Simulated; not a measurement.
# A convergence test on PPbS3 (P2_1/c): k mesh of the density

Aim: see how gap, energy and time of PPbS3 (P2_1/c) follow the k mesh of the density.

Method: DFT, LDA, plane waves, PAW.

### Step 1. The structure

The structure is monoclinic, space group P2_1/c (No. 14). The conventional cell has a = 6.720 Å, b = 7.542 Å, c = 11.402 Å, α = 90.00°, β = 124.42°, γ = 90.00°. P has 3 S at 2.02 to 2.03 Å and 1 P at 2.23 Å nearest. Nearest to Pb lie 8 S at 3.01 to 3.22 Å. Nearest to S lie 1 P at 2.02 Å and 3 Pb at 3.13 to 3.22 Å. Nearest to S lie 1 P at 2.03 Å and 3 Pb at 3.05 to 3.19 Å. S has 1 P at 2.02 Å and 2 Pb at 3.01 to 3.04 Å nearest. Farther neighbours and most contacts between anions are not listed.

The cell and positions are those that the Materials Project relaxed with its own functionals (PBE, PBE+U or r2SCAN), kept fixed. Spin-orbit coupling is left out unless a step names it. The default PAW set here is soft_2. Its files were made with PBE.

### Step 2. k mesh of the density: 2×2×2

input.yaml

```yaml
crystal:
  lattice:
    - [6.7201288317, 0.0, 0.0]
    - [0.0, 7.54168117, 0.0]
    - [-6.4445218151, 0.0, 9.405765524]
  atoms:
    - { symbol: P, position: [0.37214592, 0.39146235, 0.93454498] }
    - { symbol: P, position: [0.37214592, 0.10853765, 0.43454498] }
    - { symbol: P, position: [0.62785408, 0.60853765, 0.06545502] }
    - { symbol: P, position: [0.62785408, 0.89146235, 0.56545502] }
    - { symbol: Pb, position: [0.28345885, 0.87921129, 0.74889523] }
    - { symbol: Pb, position: [0.71654115, 0.37921129, 0.75110477] }
    - { symbol: Pb, position: [0.71654115, 0.12078871, 0.25110477] }
    - { symbol: Pb, position: [0.28345885, 0.62078871, 0.24889523] }
    - { symbol: S, position: [0.77680233, 0.80977658, 0.46243223] }
    - { symbol: S, position: [0.41051231, 0.79992893, 0.05934958] }
    - { symbol: S, position: [0.41051231, 0.70007107, 0.55934958] }
    - { symbol: S, position: [0.22319767, 0.30977658, 0.03756777] }
    - { symbol: S, position: [0.1348319, 0.49586517, 0.74069272] }
    - { symbol: S, position: [0.1348319, 0.00413483, 0.24069272] }
    - { symbol: S, position: [0.58948769, 0.20007107, 0.94065042] }
    - { symbol: S, position: [0.22319767, 0.19022342, 0.53756777] }
    - { symbol: S, position: [0.8651681, 0.50413483, 0.25930728] }
    - { symbol: S, position: [0.58948769, 0.29992893, 0.44065042] }
    - { symbol: S, position: [0.8651681, 0.99586517, 0.75930728] }
    - { symbol: S, position: [0.77680233, 0.69022342, 0.96243223] }
kpoints:
  mp_grid: { grid: [2, 2, 2] }
  band_path:
    path:
      - [0.0, 0.0, 0.0]
      - [0.0, 0.5, 0.0]
      - [0.0, 0.5, 0.5]
      - [0.0, 0.0, 0.5]
      - [-0.5, 0.0, 0.5]
      - [-0.5, 0.5, 0.5]
      - [-0.5, 0.5, 0.0]
      - [-0.5, 0.0, 0.0]
      - [-0.15, 0.0, 0.15]
      - [-0.5, 0.3, 0.0]
      - [-0.5, 0.35, 0.0]
    npoints: 1
hamiltonian:
  xc: lda
scf:
  occupations: { method: fixed }
  n_extra_bands: 10
output:
  eigenvalues: true
```

The run is started by

```bash
> dft run input.yaml --threads 24 --pin off --max-ram 82944MiB --backend cuda --events-out ev --progress --plain --runs-dir out --devices 1 --max-vram 78GiB
```

Numbers of over 12 decimals in the logs are rounded to 6 here.

What it wrote:

```text
scf.n_extra_bands = 10 over 74 filled bands (N_el = 148.0): the run solves 84 bands
GPUs: using 1 of 1 available (devices: 1).
Engine: dft, aarch64-unknown-linux-gnu
Pseudopotentials: kind: paw
Pseudopotential: P, paw, valence charge 5, recommended cutoff 420 eV (normal), P.paw
Pseudopotential: Pb, paw, valence charge 14, recommended cutoff 420 eV (normal), Pb.paw
Pseudopotential: S, paw, valence charge 6, recommended cutoff 420 eV (normal), S.paw
Functional definition: SPW92
  exchange = slater_x
  correlation = pw_c
device memory: the entry about to start is reckoned to put 15.4 GiB on a device that reports 164.3 GiB free (of which the cap on the GPU budget leaves the run 78.0 GiB)
GPU FFT provider: cuFFT
GPU libraries: cuBLAS 13.8.1, cuFFT 12.4.0, cuSOLVER 12.3.2
GPU matrix products: emulated (plane waves: as basis.precision tells), large ones in fixed point in workspaces of 1.00 GiB
Crystal: 20 atoms, lattice volume = 476.694 Å³
Basis set: ecut = 420 eV, 9317 PW (Γ)
Bands: 84, of which v1, the nominal top of the filled ones, is band 74 counted from 1 (73 counted from 0)
Symmetry: 4 space group operations
Space group: P21/c (ITA 14), of the structure as read, at distance tolerance 7.8e-5 Å
k-points: 8
Non-local potential: P, projectors of the file, l = 0: 2, l = 1: 2, l = 2: 2
Non-local potential: Pb, projectors of the file, l = 0: 2, l = 1: 2, l = 2: 2, l = 3: 2
Non-local potential: S, projectors of the file, l = 0: 2, l = 1: 2, l = 2: 2
PAW form: soft (Blöchl's): semilocal exchange-correlation on the pseudo side does not see the compensation charge
PAW frozen core: P, regenerated for the run's functional, and the local potential with it (the file was generated under x = pbe(κ = 0.804, μ = 0.219515), c = pbe(β = 0.066725))
PAW frozen core: Pb, regenerated for the run's functional, and the local potential with it (the file was generated under x = pbe(κ = 0.804, μ = 0.219515), c = pbe(β = 0.066725))
PAW frozen core: S, regenerated for the run's functional, and the local potential with it (the file was generated under x = pbe(κ = 0.804, μ = 0.219515), c = pbe(β = 0.066725))
PAW one-centre angular grid: P, 110 points (default); XC on 64 Gauss nodes
PAW one-centre angular grid: Pb, 590 points (default); XC on 64 Gauss nodes
PAW one-centre angular grid: S, 110 points (default); XC on 64 Gauss nodes
Initial density: superposition of atomic densities (neutral atoms: chi_scale 0, normalization atom), corrected by the library's trained network
Initial wavefunctions: pseudopotential atomic-orbital guess
GPU buffer pool allocated for 194400 grid points (all kernels)
GPU transforms: local potential and band sums: pruned to the plane-wave sphere, on 45×54×80
Functional: x = slater, c = lda
SCF iter   1: F=—  HF=-59756.073819 eV  |F-HF|=—  |Δ(HF+E_count)|=         —  Δρ=5.94e-3  dr2=2.01e-1  ethr=1.77e-3  ⟨swp⟩=6.0  Hψ=2852  notcnv=0  defer=60
preconditioner: auto → Resta (q_TF=auto, 2.245 Å⁻¹)  ε∞=4.3  [insulator: Δε(μ)=2.179 eV  Ē_g=11.443 eV  n_scr=94 (ndim 8)  ℏωp=20.7 eV  f_vac=0.012  ε∞_Penn≈4.3]
SCF iter   2: F=—  HF=-59756.016666 eV  |F-HF|=—  |Δ(HF+E_count)|=   5.72e-2  Δρ=2.86e-3  dr2=3.54e-2  ethr=1.36e-4  ⟨swp⟩=2.2  Hψ=1095  notcnv=0  defer=64
SCF iter   3: F=—  HF=-59756.006562 eV  |F-HF|=—  |Δ(HF+E_count)|=   1.01e-2  Δρ=7.58e-4  dr2=3.15e-3  ethr=2.39e-5  ⟨swp⟩=3.5  Hψ=1111  notcnv=0  defer=64
SCF iter   4: F=—  HF=-59756.005996 eV  |F-HF|=—  |Δ(HF+E_count)|=   5.66e-4  Δρ=1.79e-4  dr2=2.09e-4  ethr=2.13e-6  ⟨swp⟩=2.2  Hψ=1022  notcnv=0  defer=64
SCF iter   5: F=—  HF=-59756.005978 eV  |F-HF|=—  |Δ(HF+E_count)|=   1.76e-5  Δρ=4.97e-5  dr2=1.89e-5  ethr=1.41e-7  ⟨swp⟩=2.6  Hψ=1181  notcnv=0  defer=64
SCF iter   6: F=—  HF=-59756.006011 eV  |F-HF|=—  |Δ(HF+E_count)|=   3.22e-5  Δρ=1.41e-5  dr2=1.80e-6  ethr=1.27e-8  ⟨swp⟩=2.2  Hψ=1048  notcnv=0  defer=64
SCF iter   7: F=—  HF=-59756.006011 eV  |F-HF|=—  |Δ(HF+E_count)|=   6.10e-7  Δρ=3.68e-6  dr2=1.11e-7  ethr=1.22e-9  ⟨swp⟩=2.4  Hψ=1135  notcnv=0  defer=64
SCF iter   8: F=-59756.006011 eV  HF=-59756.006011 eV  |F-HF|=1.66e-8  |Δ(HF+E_count)|=  3.93e-10  Δρ=1.59e-6  dr2=2.32e-8  ethr=6.76e-11  ⟨swp⟩=13.9  Hψ=2943  notcnv=0
SCF 1 converged in 8 iterations: F = -59756.006011 eV  dr2 = 2.32e-8
[...]
device memory: the entry about to start is reckoned to put 12.1 GiB on a device that reports 163.7 GiB free (of which the cap on the GPU budget leaves the run 78.0 GiB)
NSCF: frozen V_eff on 11 k-points
SCF converged after 8 iterations
Free energy (F): -59756.006011 eV
Harris-Foulkes:  -59756.006011 eV  (|F-HF|=1.66e-8)
Internal energy: -59756.006011 eV  (E = F + TS)
E sigma→0 (E₀):  -59756.006011 eV
Fermi energy:    5.204809 eV
--- Per-component energies (eV) ---
  E_band       = -444.511147
  E_kinetic    = 2723.357986
  E_local      = -7135.021815  (includes V_loc(G=0)·N_el)
  E_nonlocal   = 1908.327651
  E_hartree    = 2658.740729
  E_xc         = -2278.645362
  E_vxc        = -1832.697858  (∫ρ·V_xc dr)
  E_paw        = -49384.327395  (= ΣΔE_a)
  E_vpaw       = -1425.960752  (= ΣTr[D̂ρ^β])
  E_aug_tail   = 0.000218  (compensation charges beyond the density's cutoff)
  E_ewald      = -8250.434945
  E_core_change = 1.996922  (= ΣΔE_core)
  E_smearing   = -0.000000  (= −TS)
  E_closure    = -0.000000  (closes the sum)
  Σ components = -59756.006011   (vs F -59756.006011, Δ=0.00e0)
--- Band table (eV; the first three rows and the last of 8) ---
  k-point 0: bands = [... 70 lower, 5.0788, 5.0806, 5.1269, 5.1737, 7.6204, 7.8543, 8.1582, 8.2430, ... 6 higher]
  k-point 1: bands = [... 70 lower, 4.9979, 4.9979, 5.1339, 5.1339, 8.0417, 8.0417, 8.2289, 8.2289, ... 6 higher]
  k-point 2: bands = [... 70 lower, 4.9766, 4.9766, 5.2048, 5.2048, 7.8489, 7.8489, 8.3887, 8.3887, ... 6 higher]
  k-point 7: bands = [... 70 lower, 4.9081, 4.9081, 5.1813, 5.1813, 8.0922, 8.0922, 8.4362, 8.4362, ... 6 higher]
```

Wall time 1.5 s (1 × NVIDIA GB200 (shared by 2 runs) with 24 threads of Arm Neoverse V2, shared host); peak memory 1.1 GiB.

In the SCF lines HF is the Harris–Foulkes energy and dr2 the Hartree energy of the density residual, in eV; the loop may stop once dr2 is under the threshold and the program's other checks hold. Hψ counts applications of the Hamiltonian.

Numbers from this step:

```yaml
gap: 2.069 eV
valence_top_at: k = (-0.150, 0.000, 0.150)
conduction_bottom_at: k = (-0.500, 0.300, 0.000)
least_direct_gap: 2.221 eV
```

The gap is indirect, with the least direct gap 0.15 eV higher.

### Step 3. k mesh of the density: 4×4×4 (the default)

Edit input.yaml of step 2 so:

```diff
@@ -27,3 +27,3 @@
 kpoints:
-  mp_grid: { grid: [2, 2, 2] }
+  mp_grid: { grid: [4, 4, 4] }
   band_path:
@@ -34,10 +34,10 @@
       - [0.0, 0.0, 0.5]
+      - [0.0, 0.0, 0.0]
       - [-0.5, 0.0, 0.5]
       - [-0.5, 0.5, 0.5]
+      - [0.0, 0.5, 0.0]
       - [-0.5, 0.5, 0.0]
       - [-0.5, 0.0, 0.0]
-      - [-0.15, 0.0, 0.15]
-      - [-0.5, 0.3, 0.0]
-      - [-0.5, 0.35, 0.0]
-    npoints: 1
+      - [0.0, 0.0, 0.0]
+    npoints: 10
 hamiltonian:
@@ -45,3 +45,3 @@
 scf:
-  occupations: { method: fixed }
+  occupations: { method: fermi_dirac, width: 0.02 }
   n_extra_bands: 10
```

What it wrote:

```text
[...]
GPUs: using 1 of 1 available (devices: 1).
[...]
GPU FFT provider: cuFFT
GPU libraries: cuBLAS 13.8.1, cuFFT 12.4.0, cuSOLVER 12.3.2
[...]
Crystal: 20 atoms, lattice volume = 476.694 Å³
Basis set: ecut = 420 eV, 9317 PW (Γ)
Bands: 84, of which v1, the nominal top of the filled ones, is band 74 counted from 1 (73 counted from 0)
[... 1 set-up line as in the run before ...]
[...]
--- Band table (eV; the first three rows and the last of 30) ---
  k-point 0: bands = [... 70 lower, 5.0783, 5.0808, 5.1245, 5.1723, 7.6203, 7.8549, 8.1589, 8.2430, ... 6 higher]
  k-point 1: bands = [... 70 lower, 4.9056, 5.0569, 5.1648, 5.1943, 7.7709, 8.0017, 8.1927, 8.2940, ... 6 higher]
  k-point 2: bands = [... 70 lower, 4.9967, 4.9967, 5.1328, 5.1328, 8.0422, 8.0422, 8.2294, 8.2294, ... 6 higher]
  k-point 29: bands = [... 70 lower, 4.9097, 4.9097, 5.1801, 5.1801, 8.0917, 8.0917, 8.4356, 8.4356, ... 6 higher]
[key lines of the parts left out:]
SCF converged after 8 iterations
Free energy (F): -59756.025628 eV
Fermi energy:    6.315292 eV
```

Wall time 3.8 s (1 × NVIDIA GB200 (shared by 2 runs) with 24 threads); peak memory 1.2 GiB; 21 s of CPU time.

Numbers from this step:

```yaml
gap: 2.071 eV
valence_top_at: k = (-0.150, 0.000, 0.150)
conduction_bottom_at: k = (-0.500, 0.300, 0.000)
least_direct_gap: 2.219 eV
```

The gap is 2.071 eV, +0.002 eV from the run before at this level.

### Step 4. k mesh of the density: 6×6×4

Edit input.yaml of step 3 so:

```diff
@@ -27,3 +27,3 @@
 kpoints:
-  mp_grid: { grid: [4, 4, 4] }
+  mp_grid: { grid: [6, 6, 4] }
   band_path:
@@ -34,10 +34,10 @@
       - [0.0, 0.0, 0.5]
-      - [0.0, 0.0, 0.0]
       - [-0.5, 0.0, 0.5]
       - [-0.5, 0.5, 0.5]
-      - [0.0, 0.5, 0.0]
       - [-0.5, 0.5, 0.0]
       - [-0.5, 0.0, 0.0]
-      - [0.0, 0.0, 0.0]
-    npoints: 10
+      - [-0.15, 0.0, 0.15]
+      - [-0.5, 0.3, 0.0]
+      - [-0.5, 0.35, 0.0]
+    npoints: 1
 hamiltonian:
@@ -45,3 +45,3 @@
 scf:
-  occupations: { method: fermi_dirac, width: 0.02 }
+  occupations: { method: fixed }
   n_extra_bands: 10
```

What it wrote:

```text
[...]
GPUs: using 1 of 1 available (devices: 1).
[...]
GPU FFT provider: cuFFT
GPU libraries: cuBLAS 13.8.1, cuFFT 12.4.0, cuSOLVER 12.3.2
[...]
Crystal: 20 atoms, lattice volume = 476.694 Å³
Basis set: ecut = 420 eV, 9317 PW (Γ)
Bands: 84, of which v1, the nominal top of the filled ones, is band 74 counted from 1 (73 counted from 0)
[... 1 set-up line as in the run before ...]
[...]
--- Band table (eV; the first three rows and the last of 56) ---
  k-point 0: bands = [... 70 lower, 5.0783, 5.0809, 5.1245, 5.1723, 7.6203, 7.8549, 8.1589, 8.2430, ... 6 higher]
  k-point 1: bands = [... 70 lower, 4.9056, 5.0569, 5.1649, 5.1943, 7.7709, 8.0017, 8.1927, 8.2940, ... 6 higher]
  k-point 2: bands = [... 70 lower, 4.9968, 4.9968, 5.1328, 5.1328, 8.0422, 8.0422, 8.2294, 8.2294, ... 6 higher]
  k-point 55: bands = [... 70 lower, 4.9098, 4.9098, 5.1801, 5.1801, 8.0917, 8.0917, 8.4356, 8.4356, ... 6 higher]
[key lines of the parts left out:]
SCF converged after 8 iterations
Free energy (F): -59756.025425 eV
Fermi energy:    5.260221 eV
```

Run time: 2.9 s. Hardware: 1 × NVIDIA GB200 (shared by 2 runs) with 24 threads; peak memory 1.1 GiB; 6.3 s of CPU time.

This step gave:

```
gap                  : 2.069 eV
valence top at       : k = (-0.150, 0.000, 0.150)
conduction bottom at : k = (-0.500, 0.333, 0.000)
least direct gap     : 2.219 eV
```

The gap is 2.069 eV, −0.001 eV from the run before at this level.

### Step 5. The series

Differences are against the last row; a negative gap means that bands overlap, and a run with a band path holds that path's time. Times are wall times on 1 × NVIDIA GB200 (shared by 2 runs) with 24 threads of Arm Neoverse V2, shared host, good to a factor of about two.

| k mesh of the density | gap (eV) | direct gap (eV) | gap error (eV) | energy error (meV/atom) | irreducible k | time |
| --- | --- | --- | --- | --- | --- | --- |
| 2×2×2 | 2.069 | 2.221 | −0.001 | +1.0 | 8 | 1.5 s |
| 4×4×4 | 2.071 | 2.219 | +0.001 | +0.0 | 30 | 3.8 s |
| 6×6×4 | 2.069 | 2.219 | +0.000 | +0.0 | 56 | 2.9 s |

### Step 6. What came out

| Quantity | Value |
| --- | --- |
| 2×2×2 | 2.069 eV |
| 4×4×4 | 2.071 eV |
| 6×6×4 | 2.069 eV |

The gap holds to 0.02 eV from 2×2×2 on, the cheapest setting tried. At 2×2×2 the gap is off by −0.001 eV and the energy by +1 meV/atom. The gap is read over the mesh and added points near the edges, so meshes differ mainly through the density and, for a hybrid, the exchange operator.

[Paths, hosts, dates, memory and timing lines, banners, echoed tables and standing remarks are left out of the program output.]

[Logs are printed without paths, hosts, clocks, repeated set-up lines and the standing remarks that a program may print on its own settings, such as how far it seeks lower states.]

[Runs of the session that timed out or met a known fault of the program may be left out.]

[Cells called generated may have been cut or substituted from an entry of the Crystallography Open Database or the Materials Project.]

[Hosts, paths, dates, database ids (printed as entryN), source tags and the programs' standing remarks are cut or masked in the printed files.]
